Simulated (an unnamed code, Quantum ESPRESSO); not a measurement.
## RbCl (Pm-3m): a worked LO-TO splitting

Aim: work out the LO frequency and the static dielectric constant of RbCl (Pm-3m) from one linear-response run, then check them.

Main program and level: Quantum ESPRESSO 8.0 development, patched; DFT LDA, scalar-relativistic, plane waves, PseudoDojo norm-conserving pseudopotentials.

### 1. The relaxed structure

Symmetry: Pm-3m, No. 221, cubic system. Conventional cell: a = 3.785 Å, b = 3.785 Å, c = 3.785 Å, α = 90.00°, β = 90.00°, γ = 90.00°. Rb has 8 Cl at 3.28 Å nearest. Nearest to Cl lie 8 Rb at 3.28 Å. Farther neighbours and most contacts between anions are not listed.

Coordinates:

```cif
data_structure
_symmetry_space_group_name_H-M 'P 1'
_symmetry_Int_Tables_number 1
_cell_length_a 3.7853
_cell_length_b 3.7853
_cell_length_c 3.7853
_cell_angle_alpha 90.000
_cell_angle_beta 90.000
_cell_angle_gamma 90.000
_cell_volume 54.24
loop_
_atom_site_label
_atom_site_type_symbol
_atom_site_fract_x
_atom_site_fract_y
_atom_site_fract_z
_atom_site_occupancy
Rb1 Rb 0.00000 0.00000 0.00000 1
Cl2 Cl 0.50000 0.50000 0.50000 1
```

This is the cell after its relaxation at this level of theory, not the database cell from which that began.

### 2. What the response run gave

A linear-response run on the relaxed cell, with the response to an electric field; only its zone-centre results are used. Cutoff 56 Ry, k mesh 6×6×6.

What it wrote:

```text
[banners, grids, parts of the stress and lines that vanish by symmetry left out]
Program PHONON v.8.0dev
     Dynamical matrices for q-points given in input
     (   1q-points):
[...]
Exchange-correlation= PW
                           (   1   4   0   0   0   0   0)
[...]
kinetic-energy cut-off    =      56.0000  Ry
     charge density cut-off    =     224.0000  Ry
     convergence threshold     =      1.0E-18
[...]
Exchange-correlation= PW
                           (   1   4   0   0   0   0   0)
[...]
q = (   0.0000000   0.0000000   0.0000000 )
     49 Sym.Ops. (with q -> -q+G )
     G cutoff =  290.3258  (  20719 G-vectors)     FFT grid: ( 36, 36, 36)
     number of k points=    20
[...]
Mode symmetry, O_h (m-3m)  point group:
[...]
Dielectric constant
[...]
End of electric fields calculation
          Dielectric constant in cartesian axis
          (       2.906437258       0.000000000       0.000000000 )
          (       0.000000000       2.906437258       0.000000000 )
          (       0.000000000       0.000000000       2.906437258 )
          Effective charges (d Force / dE) in cartesian axis without acoustic sum rule applied (asr)
           atom    1  Rb    Mean Z*:        1.23444
      Ex  (        1.23444        0.00000        0.00000 )
      Ey  (        0.00000        1.23444        0.00000 )
      Ez  (        0.00000        0.00000        1.23444 )
           atom    2  Cl    Mean Z*:       -1.23558
      Ex  (       -1.23558        0.00000        0.00000 )
      Ey  (        0.00000       -1.23558        0.00000 )
      Ez  (        0.00000        0.00000       -1.23558 )
          Effective charges Sum: Mean:       -0.00113
[...]
Effective charges (d Force / dE) in cartesian axis with asr applied:
           atom    1  Rb    Mean Z*:        1.23501
[...]
atom    2  Cl    Mean Z*:       -1.23501
[...]
Dielectric constant from finite-differences
          (       2.906438301       0.000000000       0.000000000 )
          (       0.000000000       2.906438301       0.000000000 )
          (       0.000000000       0.000000000       2.906438301 )
[...]
(       0.000000000       0.000000000       0.000000000 )
          (       0.000000000       0.000000000       0.000000000 )
          (       0.000000000       0.000000000       0.000000000 )
          (       0.000000000       0.000000000       0.000000000 )
          (       0.000000000       0.000000000       0.000000000 )
          (      -0.000000000       0.000000000       0.000000000 )
          (       0.000000000      -0.000000000       0.000000000 )
          (       0.000000000       0.000000000       0.000000000 )
[...]
(       0.000000000       0.000000000       0.000000000 )
          (       0.000000000       0.000000000       0.000000000 )
          (       0.000000000      -0.000000000       0.000000000 )
          (      -0.000000000       0.000000000       0.000000000 )
          (       0.000000000       0.000000000       0.000000000 )
[...]
Representation #   1 modes #   1   2   3
[...]
End of self-consistent calculation
     Convergence has been achieved
     Representation #   2 modes #   4   5   6
[...]
End of self-consistent calculation
     Convergence has been achieved
[...]
Dielectric constant in cartesian axis
          (       2.906437258       0.000000000       0.000000000 )
          (       0.000000000       2.906437258       0.000000000 )
          (       0.000000000       0.000000000       2.906437258 )
          Effective charges (d Force / dE) in cartesian axis without acoustic sum rule applied (asr)
           atom    1  Rb    Mean Z*:        1.23444
      Ex  (        1.23444        0.00000        0.00000 )
      Ey  (        0.00000        1.23444        0.00000 )
      Ez  (        0.00000        0.00000        1.23444 )
           atom    2  Cl    Mean Z*:       -1.23558
      Ex  (       -1.23558        0.00000        0.00000 )
      Ey  (        0.00000       -1.23558        0.00000 )
      Ez  (        0.00000        0.00000       -1.23558 )
          Effective charges Sum: Mean:       -0.00113
[...]
Effective charges (d Force / dE) in cartesian axis with asr applied:
           atom    1  Rb    Mean Z*:        1.23501
[...]
atom    2  Cl    Mean Z*:       -1.23501
[...]
q = (    0.000000000   0.000000000   0.000000000 )
[...]
freq (    1) =       0.007685 [THz] =       0.256351 [cm-1]
     freq (    2) =       0.007685 [THz] =       0.256351 [cm-1]
     freq (    3) =       0.007685 [THz] =       0.256351 [cm-1]
     freq (    4) =       3.600641 [THz] =     120.104440 [cm-1]
     freq (    5) =       3.600641 [THz] =     120.104440 [cm-1]
     freq (    6) =       3.600641 [THz] =     120.104440 [cm-1]
[...]
Mode symmetry, O_h (m-3m)  point group:
     freq (   1-   3) =          0.3  [cm-1]   --> T_1u G_15  G_4- I
     freq (   4-   6) =        120.1  [cm-1]   --> T_1u G_15  G_4- I

   JOB DONE.
```

```
                       quantity   value
             cell volume Ω (Å³)  54.237
                 mass of Rb (u)  85.468
                 mass of Cl (u)  35.450
     Born charge of Rb, raw (e)   1.234
     Born charge of Cl, raw (e)  -1.236
                             ε∞   2.906
ω(TO) after the sum rule (cm⁻¹)   120.1
```

### 3. The calculation

The charges must sum to zero over the cell; taking off their mean, -0.001 e, leaves Z* = 1.235 e on Rb. In the polar mode Rb moves against Cl, so the reduced mass is μ = 85.47 × 35.45 / 120.92 = 25.057 u.

A longitudinal wave builds up a field that adds to the restoring force: ω(LO)² = ω(TO)² + 4π Z*² / (μ Ω ε∞), in Hartree atomic units. With μ = 45676 electron masses and Ω = 366.01 bohr³ the second term is 3.9446e-07 Ha², or 19001 cm⁻² (1 Ha = 219474.6 cm⁻¹).

So ω(LO) = √(14426 + 19001) = 182.8 cm⁻¹, and by the Lyddane-Sachs-Teller relation ε₀ = ε∞ (ω(LO)/ω(TO))² = 6.73.

### 4. Check against the program

The analysis program adds the same non-analytic term to the full matrix, here for q along (1 0 0).

What it wrote:

```text
[banner, memory and clock lines left out]
Program DYNMAT v.8.0dev

     Reading Dynamical Matrix from file g.dyn
     ...Force constants read
     ...epsilon and Z* read
     ...Raman cross sections read

     Polarizability (A^3 units)
     multiply by 0.611442 for Clausius-Mossotti correction (not under assume_isolated = 'mt')
         8.228339    0.000000    0.000000
         0.000000    8.228339    0.000000
         0.000000    0.000000    8.228339

     IR activities are in (D/A)^2/amu units

# mode   [cm-1]    [THz]      IR
    1     -0.00   -0.0000    0.0000
    2     -0.00   -0.0000    0.0000
    3      0.00    0.0000    0.0000
    4    120.11    3.6007    1.4044
    5    120.11    3.6007    1.4044
    6    182.83    5.4811    1.4044
```

ε₀ comes from the program's run without a direction of q.

```
    quantity  by hand  program
ω(LO) (cm⁻¹)    182.8    182.8
          ε₀     6.73     6.73
```

### 5. What came out

* TO mode: 120.1 cm⁻¹
* LO mode: 182.8 cm⁻¹
* static dielectric constant: 6.735

What this shows: The LO mode of RbCl (Pm-3m) lies at 183 cm⁻¹, 63 cm⁻¹ above the TO mode; the formula meets the program within 0.1 cm⁻¹, as it must for a cubic crystal with one polar mode. ω(LO)² − ω(TO)² goes with Z*²/ε∞: an error of 5 % in ε∞ would move the LO mode by 2.5 cm⁻¹, and semilocal functionals tend to overestimate ε∞. These are harmonic values at zero temperature, at the volume of this functional, for the structure held cubic; stability elsewhere in the zone is no part of this calculation.

Wall times in the study that this comes from, which may hold more runs than are used here (LDA, RbCl, 2 atoms, k-mesh 6×6×6, cutoff 56 Ry), on shared hosts:

| program | run | hardware | runs | wall time |
| --- | --- | --- | --- | --- |
| Quantum ESPRESSO's pw.x | SCF | 2 MPI ranks of AMD EPYC 7R13 (Zen 3) | 1 | 16 s |
| Quantum ESPRESSO's ph.x | phonons by linear response | 2 MPI ranks of AMD EPYC 7R13 (Zen 3) | 1 | 9.1 min |
| Quantum ESPRESSO's dynmat.x | zone-centre modes, IR and Raman | 1 thread of AMD EPYC 7R13 (Zen 3) | 2 | 0.84 to 0.9 s each |

Each time is that of one step. Some steps read the files of earlier runs, which need not all be listed here.

[Host names and launcher messages were left out of these logs when they were recorded.]

[Logs are printed without paths, hosts, clocks, repeated set-up lines and the standing remarks that a program may print on its own settings, such as how far it seeks lower states.]

[Hosts, paths, dates, database ids (printed as entryN), source tags and the programs' standing remarks are cut or masked in the printed files.]
